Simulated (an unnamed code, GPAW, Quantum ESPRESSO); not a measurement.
**Monolayer MgTi2S4: surface electronic structure**

Aim: the bands that angle-resolved photoemission would see on monolayer MgTi2S4, and the vacuum level.

Main program and level: unnamed code, Quantum ESPRESSO 7.5 and GPAW 26.7.0; DFT, PBEsol, plane-wave PAW, default files, scalar-relativistic, in the first sound run; inputs show where later runs differ.

## 1. Starting point

The structure is trigonal, space group P-3m1 (No. 164). The conventional cell has a = 3.428 Å, b = 3.428 Å, c = 12.807 Å, α = 90.00°, β = 90.00°, γ = 120.00°. Nearest to Ti lie 6 S at 2.42 to 2.59 Å. Nearest to S lie 3 Ti at 2.42 Å. Nearest to S lie 3 Mg at 2.55 Å and 3 Ti at 2.59 Å. Nearest to Mg lie 6 S at 2.55 Å. Farther neighbours and most contacts between anions are not listed.

## 2. The crystal that the slab is cut from

The crystal itself, as given and without relaxation, is the reference for what the surface changes.

Contents of input.yaml:

```yaml
crystal:
  lattice:
    - [3.428046753, 0.0, 0.0]
    - [-1.7140233765, 2.9687755734, 0.0]
    - [0.0, 0.0, 12.8073030001]
  atoms:
    - { symbol: Ti, position: [0.6666666667, 0.3333333333, 0.74435] }
    - { symbol: Ti, position: [0.3333333333, 0.6666666667, 0.25565] }
    - { symbol: S, position: [0.3333333333, 0.6666666667, 0.63572] }
    - { symbol: S, position: [0.6666666667, 0.3333333333, 0.36428] }
    - { symbol: S, position: [0.6666666667, 0.3333333333, 0.125083] }
    - { symbol: S, position: [0.3333333333, 0.6666666667, 0.874917] }
    - { symbol: Mg, position: [0.0, 0.0, 0.0] }
kpoints:
  mp_grid: { grid: [12, 12, 2] }
scf:
  occupations: { method: fermi_dirac, width: 0.05 }
  n_extra_bands: 4
hamiltonian:
  xc: pbesol
  pseudopotentials: { kind: paw }
output:
  forces: true
  stress: true
```

On the command line:

```sh
$ dft run input.yaml --threads 8 --pin off --max-ram 14336MiB --backend cpu --events-out ev --progress --plain --runs-dir out
```

Numbers of over 12 decimals in the logs are rounded to 6 here.

What it wrote:

```text
scf.n_extra_bands = 4 over 29 filled bands (N_el = 58.0): the run solves 33 bands
Engine: dft, aarch64-unknown-linux-gnu
Pseudopotentials: kind: paw
Pseudopotential: Ti, paw, valence charge 12, recommended cutoff 420 eV (normal), Ti.paw
Pseudopotential: S, paw, valence charge 6, recommended cutoff 420 eV (normal), S.paw
Pseudopotential: Mg, paw, valence charge 10, recommended cutoff 420 eV (normal), Mg.paw
Functional definition: PBEsol
  exchange = pbesol_x
  correlation = pbesol_c
Crystal: 7 atoms, lattice volume = 130.341 Å³
Basis set: ecut = 420 eV, 2563 PW (Γ), exchange–correlation on 48×48×180 points (8 copies of the dense FFT grid, shifted against one another)
Bands: 33, of which v1, the nominal top of the filled ones, is band 29 counted from 1 (28 counted from 0)
Symmetry: 12 space group operations
Space group: P-3m1 (ITA 164), of the structure as read, at distance tolerance 5.1e-5 Å
k-points: 38 of 288
Non-local potential: Ti, projectors of the file, l = 0: 3, l = 1: 2, l = 2: 3, l = 3: 1
Non-local potential: S, projectors of the file, l = 0: 2, l = 1: 2, l = 2: 2
Non-local potential: Mg, projectors of the file, l = 0: 3, l = 1: 2, l = 2: 1
PAW form: soft (Blöchl's): semilocal exchange-correlation on the pseudo side does not see the compensation charge
PAW frozen core: Ti, regenerated for the run's functional, and the local potential with it (the file was generated under x = pbe(κ = 0.804, μ = 0.219515), c = pbe(β = 0.066725))
PAW frozen core: S, regenerated for the run's functional, and the local potential with it (the file was generated under x = pbe(κ = 0.804, μ = 0.219515), c = pbe(β = 0.066725))
PAW frozen core: Mg, regenerated for the run's functional, and the local potential with it (the file was generated under x = pbe(κ = 0.804, μ = 0.219515), c = pbe(β = 0.066725))
PAW one-centre angular grid: Ti, 590 points (default); XC on 64 Gauss nodes
PAW one-centre angular grid: S, 110 points (default); XC on 64 Gauss nodes
PAW one-centre angular grid: Mg, 110 points (default); XC on 64 Gauss nodes
Initial density: superposition of atomic densities (neutral atoms: chi_scale 0, normalization atom), corrected by the library's trained network
Initial wavefunctions: pseudopotential atomic-orbital guess
Functional: x = pbesol(κ = 0.804, μ = 0.123457), c = pbesol(β = 0.046)
SCF iter   1: F=—  HF=-10408.742596 eV  |F-HF|=—  |Δ(HF+E_count)|=         —  Δρ=7.54e-3  dr2=1.93e-1  ethr=1.77e-3  ⟨swp⟩=6.5  Hψ=5322  notcnv=0
preconditioner: auto → LDOS  [metal: Δε(μ)=0.001 eV  Ē_g=6.682 eV  σ=0.050 eV  W_gap=0.00  n_scr=38 (ndim 8)  ℏωp=19.0 eV  f_vac=0.049  D(μ)=8.23/eV (n_scr^D=78)  β→1.0]
SCF iter   2: F=—  HF=-10408.715252 eV  |F-HF|=—  |Δ(HF+E_count)|=   2.73e-2  Δρ=4.14e-3  dr2=2.19e-2  ethr=3.33e-4  ⟨swp⟩=2.3  Hψ=2282  notcnv=0
SCF iter   3: F=—  HF=-10408.711191 eV  |F-HF|=—  |Δ(HF+E_count)|=   4.06e-3  Δρ=1.56e-3  dr2=9.64e-3  ethr=3.77e-5  ⟨swp⟩=2.1  Hψ=2117  notcnv=0
SCF iter   4: F=—  HF=-10408.710309 eV  |F-HF|=—  |Δ(HF+E_count)|=   8.81e-4  Δρ=8.84e-4  dr2=2.02e-3  ethr=1.66e-5  ⟨swp⟩=2.0  Hψ=1588  notcnv=0
SCF iter   5: F=—  HF=-10408.709896 eV  |F-HF|=—  |Δ(HF+E_count)|=   4.14e-4  Δρ=2.57e-4  dr2=1.89e-4  ethr=3.48e-6  ⟨swp⟩=2.0  Hψ=1866  notcnv=0
SCF iter   6: F=—  HF=-10408.709880 eV  |F-HF|=—  |Δ(HF+E_count)|=   1.52e-5  Δρ=6.03e-5  dr2=5.68e-6  ethr=3.26e-7  ⟨swp⟩=2.0  Hψ=2050  notcnv=0
SCF iter   7: F=—  HF=-10408.709804 eV  |F-HF|=—  |Δ(HF+E_count)|=   7.64e-5  Δρ=1.63e-5  dr2=2.76e-7  ethr=9.79e-9  ⟨swp⟩=2.0  Hψ=2264  notcnv=0
SCF iter   8: F=-10408.709804 eV  HF=-10408.709804 eV  |F-HF|=9.18e-9  |Δ(HF+E_count)|=   1.54e-8  Δρ=4.15e-6  dr2=2.92e-8  ethr=1.72e-10  ⟨swp⟩=4.8  Hψ=4643  notcnv=0
SCF 1 converged in 8 iterations: F = -10408.709804 eV  dr2 = 2.92e-8
  greatest PAW one-centre occupation: 1.000 electrons in one spin orbital (limit 2), on the Mg atom at site 6 (counted from 0), in its partial waves of l = 0
SCF converged after 8 iterations
Free energy (F): -10408.709804 eV
Harris-Foulkes:  -10408.709804 eV  (|F-HF|=9.18e-9)
Internal energy: -10408.646276 eV  (E = F + TS)
E sigma→0 (E₀):  -10408.678040 eV
Entropy (-TS):   -0.063528 eV (-9.075 meV/atom)
Fermi energy:    8.482324 eV
--- Per-component energies (eV) ---
  E_band       = -745.603301
  E_kinetic    = 1049.081629
  E_local      = -5375.750199  (includes V_loc(G=0)·N_el)
  E_nonlocal   = 227.747356
  E_hartree    = 2186.245022
  E_xc         = -609.125468
  E_vxc        = -633.114149  (∫ρ·V_xc dr)
  E_paw        = -4661.998756  (= ΣΔE_a)
  E_vpaw       = -386.051780  (= ΣTr[D̂ρ^β])
  E_aug_tail   = 0.000236  (compensation charges beyond the density's cutoff)
  E_ewald      = -3225.431524
  E_core_change = 0.585428  (= ΣΔE_core)
  E_smearing   = -0.063528  (= −TS)
  E_closure    = 0.000000  (closes the sum)
  Σ components = -10408.709804   (vs F -10408.709804, Δ=0.00e0)
--- Forces (eV/Å), atoms counted from 1 ---
  atom   1  Ti    -0.00000000     0.00000000    -0.06623196
  atom   2  Ti     0.00000000    -0.00000000     0.06623196
  atom   3  S      0.00000000     0.00000000     0.39840827
  atom   4  S     -0.00000000    -0.00000000    -0.39840827
  atom   5  S      0.00000000    -0.00000000     0.26743204
  atom   6  S      0.00000000     0.00000000    -0.26743204
  atom   7  Mg     0.00000000    -0.00000000     0.00000000
  max |Σ_I F_I| component: 5.55e-17 eV/Å
--- Stress (GPa, compression-positive) ---
       -3.897136       0.000000      -0.000000
        0.000000      -3.897136       0.000000
       -0.000000       0.000000      -3.910293
  P = ⅓ Tr σ = -3.9015 GPa (-39.015 kbar)
```

The job ended after 2.7 s (8 threads of Arm Neoverse N1, shared host; peak memory 0.62 GiB; 17 s of CPU time).

Numbers from this step:

| Quantity | Value |
| --- | --- |
| free energy | -10408.7098 eV |
| energy at zero smearing | -10408.6780 eV |
| smearing term TS | 0.06353 eV |
| Fermi energy | 8.482 eV |
| symmetry operations | 12 |
| pressure | -3.902 GPa |

At this lattice the functional leaves a pressure of -3.9 GPa, which narrows the bands against the functional's own equilibrium.

The run ends at a pressure of -3.90 GPa, with forces up to 0.40 eV/Å.

## 3. Relaxing the atoms

System of this step: MgTi2S4. The cell holds 7 atoms: 4 S, 2 Ti and 1 Mg. Cell: a = 3.428 Å, b = 3.428 Å, c = 24.331 Å, α = 90.0°, β = 90.0°, γ = 120.0°. It derives from MgTi2S4. How the cell was made: sheets cut from a layered crystal; 1 sheet. Regions: L1, 1 atom (1 S); L2, 1 atom (1 Ti); L3, 1 atom (1 S); mid, 1 atom (1 Mg); rest, 3 atoms (2 S and 1 Ti). Vacuum lies along c.

The cut or typed positions aren't at rest, and spectra shift with geometry, so the relaxation comes first. A dispersion term is on.

Contents of input.yaml:

```yaml
crystal:
  lattice:
    - [3.428046753, 0.0, 0.0]
    - [-1.714023376, 2.968775573, 0.0]
    - [0.0, 0.0, 24.3308886738]
  atoms:
    - { symbol: S, position: [0.666666667, 0.333333333, 0.691749853] }
    - { symbol: Ti, position: [0.333333333, 0.666666667, 0.63456915] }
    - { symbol: S, position: [0.666666667, 0.333333333, 0.56584124] }
    - { symbol: Mg, position: [0.0, 0.0, 0.5] }
    - { symbol: S, position: [0.333333333, 0.666666667, 0.43415876] }
    - { symbol: Ti, position: [0.666666667, 0.333333333, 0.36543085] }
    - { symbol: S, position: [0.333333333, 0.666666667, 0.308250147] }
kpoints:
  mp_grid: { grid: [12, 12, 1] }
scf:
  occupations: { method: fermi_dirac, width: 0.05 }
  n_extra_bands: 8
hamiltonian:
  xc: pbesol
  pseudopotentials: { kind: paw }
  dispersion: d3bj
output:
  forces: true
  write_potential: true
  volumetric_format: []
relax:
  f_tol: 0.03
  max_steps: 45
```

What it wrote:

```text
[...]
Crystal: 7 atoms, lattice volume = 247.618 Å³
Basis set: ecut = 420 eV, 4833 PW (Γ), exchange–correlation on 48×48×360 points (8 copies of the dense FFT grid, shifted against one another)
Bands: 37, of which v1, the nominal top of the filled ones, is band 29 counted from 1 (28 counted from 0)
Symmetry: 12 space group operations
[...]
k-points: 19 of 144
[...]
SCF iter   1: F=—  HF=-10410.799250 eV  |F-HF|=—  |Δ(HF+E_count)|=         —  Δρ=5.55e-3  dr2=2.43e-1  ethr=1.77e-3  ⟨swp⟩=11.3  Hψ=3729  notcnv=0  defer=4
[...]
SCF iter   6: F=-10410.764335 eV  HF=-10410.764333 eV  |F-HF|=1.33e-6  |Δ(HF+E_count)|=   1.16e-5  Δρ=4.98e-5  dr2=6.51e-6  ethr=3.88e-8  ⟨swp⟩=11.0  Hψ=6620  notcnv=0
SCF 1 converged in 6 iterations: F = -10410.764335 eV  dr2 = 6.51e-6
  Residual-converged pass: ⟨swp⟩=1.0  Hψ=779  notcnv=0  max |occ|·‖R‖ = 7.1e-9 eV (tolerance 1.0e-8 eV)  dr2=6.51e-6  dr2_onsite=3.06e-7  max |Δocc| = 1.0e-10
[...]
relax step   1: F+E_penalty+E_count = -10410.76433452 eV  Δ(F+E_penalty+E_count) = +0.000e0 eV  max|allowed force component| = 5.217e-1 eV/Å  Δτ_max = 0.0000 Å  (6 SCF iters, dr2 threshold 2.25e-5 eV, accepted)
[...]
iter 1 solved again at ethr=8.47e-4 eV; its pass at ethr=3.10e-3 eV (dr2=4.91e-1 eV) is discarded
[...]
SCF iter   6: F=-10410.821662 eV  HF=-10410.821665 eV  |F-HF|=2.90e-6  |Δ(HF+E_count)|=   2.03e-6  Δρ=5.95e-5  dr2=1.02e-5  ethr=2.93e-8  ⟨swp⟩=13.5  Hψ=7087  notcnv=0
SCF 2 converged in 6 iterations: F = -10410.821662 eV  dr2 = 1.02e-5
relax step   2: F+E_penalty+E_count = -10410.82166222 eV  Δ(F+E_penalty+E_count) = -5.733e-2 eV  max|allowed force component| = 2.633e-1 eV/Å  Δτ_max = 0.1855 Å  (6 SCF iters, dr2 threshold 1.70e-5 eV, accepted)
SCF iter   1: F=—  HF=-10410.838032 eV  |F-HF|=—  |Δ(HF+E_count)|=         —  Δρ=2.61e-3  dr2=3.66e-2  ethr=5.01e-4  ⟨swp⟩=3.9  Hψ=1627  notcnv=0  defer=22
[...]
SCF iter   6: F=-10410.833102 eV  HF=-10410.833102 eV  |F-HF|=4.80e-7  |Δ(HF+E_count)|=   2.58e-7  Δρ=1.48e-5  dr2=4.12e-7  ethr=7.47e-9  ⟨swp⟩=12.1  Hψ=6184  notcnv=0
SCF 3 converged in 6 iterations: F = -10410.833102 eV  dr2 = 4.12e-7
[...]
relax step   3: F+E_penalty+E_count = -10410.83310203 eV  Δ(F+E_penalty+E_count) = -1.144e-2 eV  max|allowed force component| = 2.935e-2 eV/Å  Δτ_max = 0.0465 Å  (6 SCF iters, dr2 threshold 4.33e-6 eV, accepted)
[...]
SCF iter   3: F=-10410.833102 eV  HF=-10410.833102 eV  |F-HF|=2.48e-8  |Δ(HF+E_count)|=   9.38e-9  Δρ=3.93e-6  dr2=4.06e-8  ethr=1.72e-10  ⟨swp⟩=10.9  Hψ=5185  notcnv=0
SCF 4 converged in 3 iterations: F = -10410.833102 eV  dr2 = 4.06e-8
relax step   4: F+E_penalty+E_count = -10410.83310208 eV  Δ(F+E_penalty+E_count) = -5.662e-8 eV  max|allowed force component| = 2.930e-2 eV/Å  Δτ_max = 0.0000 Å  (3 SCF iters, accepted)
NSCF: frozen V_eff on 19 k-points
the band table was solved once a step of the walk had ended and its energy, with any forces and stress, was formed, with the checks that follow a solve (3469 applications of the Hamiltonian). They found nothing against the state; the energy, forces and stress were not computed again (output.eigenvalues in the input reference)
WARN: The input density's exchange-correlation potential varies sharply where the density is thin. Do not read a vacuum level from v_tot or v_xc, or from such a field of the output density. On a cell that repeats whose density bears no net charge and no dipole along the vacuum's axis use v_es (v_loc + v_h of the components); under efield.dipole_correction with no amplitude use v_es + v_field, which holds any external [...]
SCF converged after 3 iterations
Free energy (F): -10410.833102 eV
[...]
Internal energy: -10410.770164 eV  (E = F + TS)
E sigma→0 (E₀):  -10410.801633 eV
Entropy (-TS):   -0.062938 eV (-8.991 meV/atom)
Fermi energy:    1.708278 eV
[...]
--- Forces (eV/Å), atoms counted from 1 ---
  atom   1  S      0.00000000    -0.00000000     0.01408402
  atom   2  Ti    -0.00000000    -0.00000000     0.00117832
  atom   3  S     -0.00000000    -0.00000000    -0.02929820
  atom   4  Mg    -0.00000000     0.00000000     0.00000000
  atom   5  S      0.00000000     0.00000000     0.02929820
  atom   6  Ti     0.00000000     0.00000000    -0.00117832
  atom   7  S      0.00000000     0.00000000    -0.01408402
  max |Σ_I F_I| component: 2.31e-17 eV/Å
--- Band table (eV; the first three rows and the last of 19) ---
  k-point 0: bands = [... 25 lower, -0.1123, -0.1123, -0.0418, 2.6598, 2.6764, 2.9328, 2.9328, 3.0154, ... 4 higher]
  k-point 1: bands = [... 25 lower, -0.2616, -0.2063, 0.0139, 2.5324, 2.6055, 2.8944, 2.9582, 3.0124, ... 4 higher]
  k-point 2: bands = [... 25 lower, -0.4166, -0.3906, -0.0295, 2.2448, 2.3245, 2.7759, 2.9935, 3.1222, ... 4 higher]
  k-point 18: bands = [... 25 lower, -1.5722, -0.1752, -0.1752, 1.7622, 2.0440, 2.8903, 2.8903, 3.1788, ... 4 higher]
--- Relaxed structure (4 steps of the walk, 4 accepted, 0 SCFs on fresh bases) ---
  F+E_penalty+E_count = -10410.83310208 eV   max|allowed force component| = 2.930e-2 eV/Å
  atoms:
    - { symbol: S, position: [0.666667, 0.333333, 0.686034] }
    - { symbol: Ti, position: [0.333333, 0.666667, 0.630161] }
    - { symbol: S, position: [0.666667, 0.333333, 0.564179] }
    - { symbol: Mg, position: [0, 0, 0.500000] }
    - { symbol: S, position: [0.333333, 0.666667, 0.435821] }
    - { symbol: Ti, position: [0.666667, 0.333333, 0.369839] }
    - { symbol: S, position: [0.333333, 0.666667, 0.313966] }
```

Run time: 9.7 s. Hardware: 8 threads; peak memory 0.89 GiB.

The steps of the relaxation:

```csv
step,energy less that of the first step (eV),largest force component (eV/Å)
1,0.0000,0.5217
2,-0.0573,0.2632
3,-0.0688,0.0293
4,-0.0688,0.0293
```

The run keeps the 12 symmetry operations that it works with, so distortions that break them were not tested.

The atoms that moved most (Å):

```csv
atom,dx,dy,dz,length
S1,0.000,0.000,-0.139,0.139
S7,0.000,0.000,0.139,0.139
Ti2,0.000,0.000,-0.107,0.107
Ti6,0.000,0.000,0.107,0.107
S3,0.000,0.000,-0.040,0.040
S5,0.000,0.000,0.040,0.040
```

Numbers from this step:

```yaml
free_energy: -10410.8331 eV
energy_at_zero_smearing: -10410.8016 eV
smearing_term_ts: 0.06294 eV
fermi_energy: 1.708 eV
work_function_upper_face: 5.778 eV
work_function_lower_face: 5.778 eV
```

The relaxation ends 9.8 meV an atom lower, with a largest force component of 0.029 eV/Å.

## 4. Bands by layer

The main run: bands along the zone's path, the projected DOS and the planar potential.

Contents of input.yaml:

```yaml
crystal:
  lattice:
    - [3.4280467527, -3.0e-10, 0.0]
    - [-1.7140233761, 2.9687755734, 0.0]
    - [0.0, 0.0, 24.3308886738]
  atoms:
    - { symbol: S, position: [0.6666666667, 0.3333333333, 0.6860336044] }
    - { symbol: Ti, position: [0.3333333333, 0.6666666667, 0.6301613784] }
    - { symbol: S, position: [0.6666666667, 0.3333333333, 0.5641785012] }
    - { symbol: Mg, position: [0.0, 0.0, 0.5] }
    - { symbol: S, position: [0.3333333333, 0.6666666667, 0.4358214988] }
    - { symbol: Ti, position: [0.6666666667, 0.3333333333, 0.3698386216] }
    - { symbol: S, position: [0.3333333333, 0.6666666667, 0.3139663956] }
kpoints:
  mp_grid: { grid: [12, 12, 1] }
scf:
  occupations: { method: fermi_dirac, width: 0.05 }
  n_extra_bands: 8
hamiltonian:
  xc: pbesol
  pseudopotentials: { kind: paw }
output:
  forces: true
  write_potential: true
  volumetric_format: []
  efg: { contact_densities: true }
  dos:
    projected: true
    de: 0.05
    e_range: [-30, 12]
    method: { smearing: { sigma: 0.15, scheme: gaussian } }
  eigenstates:
    kpoints:
      - [0.33333333, 0.33333333, 0.0]
      - [0.31666667, 0.31666667, 0.0]
      - [0.3, 0.3, 0.0]
      - [0.28333333, 0.28333333, 0.0]
      - [0.26666667, 0.26666667, 0.0]
      - [0.25, 0.25, 0.0]
      # [... 40 more points ...]
      - [0.36666667, 0.26666667, 0.0]
      - [0.35, 0.3, 0.0]
    e_range: [-8.0, 4.0]
    unfold:
      supercell_matrix: [[1, 0, 0], [0, 1, 0], [0, 0, 1]]
      layers:
        axis: 3
        edges: [0.149566, 0.40283, 0.411136, 0.588864, 0.597169, 0.850433]
```

What it wrote:

```text
[...]
Crystal: 7 atoms, lattice volume = 247.618 Å³
Basis set: ecut = 420 eV, 4833 PW (Γ), exchange–correlation on 48×48×360 points (8 copies of the dense FFT grid, shifted against one another)
Bands: 37, of which v1, the nominal top of the filled ones, is band 29 counted from 1 (28 counted from 0)
Symmetry: 12 space group operations
[...]
k-points: 19 of 144
[...]
SCF iter   1: F=—  HF=-10408.728448 eV  |F-HF|=—  |Δ(HF+E_count)|=         —  Δρ=5.65e-3  dr2=2.21e-1  ethr=1.77e-3  ⟨swp⟩=11.3  Hψ=3783  notcnv=0  defer=3
[...]
SCF iter   9: F=-10408.693908 eV  HF=-10408.693908 eV  |F-HF|=3.67e-9  |Δ(HF+E_count)|=   1.72e-7  Δρ=1.35e-6  dr2=1.62e-8  ethr=1.72e-10  ⟨swp⟩=9.5  Hψ=4645  notcnv=0
SCF 1 converged in 9 iterations: F = -10408.693908 eV  dr2 = 1.62e-8
[...]
SCF converged after 9 iterations
Free energy (F): -10408.693908 eV
[...]
Internal energy: -10408.630970 eV  (E = F + TS)
E sigma→0 (E₀):  -10408.662439 eV
Entropy (-TS):   -0.062938 eV (-8.991 meV/atom)
Fermi energy:    1.708192 eV
[...]
--- Forces (eV/Å), atoms counted from 1 ---
  atom   1  S     -0.00000000     0.00000000     0.09815322
  atom   2  Ti    -0.00000000     0.00000000     0.09951017
  atom   3  S     -0.00000000     0.00000000     0.00915420
  atom   4  Mg    -0.00000000     0.00000000     0.00000000
  atom   5  S      0.00000000     0.00000000    -0.00915420
  atom   6  Ti     0.00000000    -0.00000000    -0.09951017
  atom   7  S      0.00000000     0.00000000    -0.09815322
  max |Σ_I F_I| component: 3.70e-17 eV/Å
--- PAW observables at the nuclei: V_zz in 10²¹ V/m², potentials from the cell's mean, atoms counted from 1 ---
  atom   1  S  V_zz =    -3.560757   η = 0.0000   by run symmetry: allowed
            electrostatic potential = -1627.126374 V   contact ρ = 19702.417039 e/Å³
  atom   2  Ti V_zz =    -0.576328   η = 0.0000   by run symmetry: allowed
            electrostatic potential = -2518.536668 V   contact ρ = 56636.508005 e/Å³
  atom   3  S  V_zz =    +0.370150   η = 0.0000   by run symmetry: allowed
            electrostatic potential = -1626.217905 V   contact ρ = 19697.589109 e/Å³
  atom   4  Mg V_zz =    -0.046415   η = 0.0000   by run symmetry: allowed
            electrostatic potential = -1094.244547 V   contact ρ = 7762.820583 e/Å³
  atom   5  S  V_zz =    +0.370150   η = 0.0000   by run symmetry: allowed
            electrostatic potential = -1626.217905 V   contact ρ = 19697.589109 e/Å³
  atom   6  Ti V_zz =    -0.576328   η = 0.0000   by run symmetry: allowed
            electrostatic potential = -2518.536668 V   contact ρ = 56636.508005 e/Å³
  atom   7  S  V_zz =    -3.560757   η = 0.0000   by run symmetry: allowed
            electrostatic potential = -1627.126374 V   contact ρ = 19702.417039 e/Å³
--- Band table (eV; the first three rows and the last of 19) ---
  k-point 0: bands = [... 25 lower, -0.1124, -0.1124, -0.0419, 2.6598, 2.6764, 2.9327, 2.9327, 3.0153, ... 4 higher]
  k-point 1: bands = [... 25 lower, -0.2617, -0.2064, 0.0139, 2.5323, 2.6055, 2.8943, 2.9581, 3.0123, ... 4 higher]
  k-point 2: bands = [... 25 lower, -0.4166, -0.3906, -0.0296, 2.2447, 2.3244, 2.7759, 2.9934, 3.1221, ... 4 higher]
  k-point 18: bands = [... 25 lower, -1.5723, -0.1753, -0.1753, 1.7620, 2.0439, 2.8902, 2.8902, 3.1787, ... 4 higher]
```

Run time: 9.1 s. Hardware: 8 threads; peak memory 0.92 GiB; 63 s of CPU time.

This step gave:

```
free energy                                    : -10408.6939 eV
energy at zero smearing                        : -10408.6624 eV
zero of energy                                 : Fermi level
share of occupied states in no projected shell : 0.0152 of the occupied states in the window
DOS at the Fermi level                         : 7.394 states/eV/cell
```

(Continued in part 2 of 6.)

[Logs are printed without paths, hosts, clocks, repeated set-up lines and the standing remarks that a program may print on its own settings, such as how far it seeks lower states.]

[Hosts, paths, dates, database ids (printed as entryN), source tags and the programs' standing remarks are cut or masked in the printed files.]

[Maps of the electrostatic potential energy from the unnamed code leave out the sawtooth potential of an applied field or a dipole correction, so their vacuum need not be flat; work functions include it.]
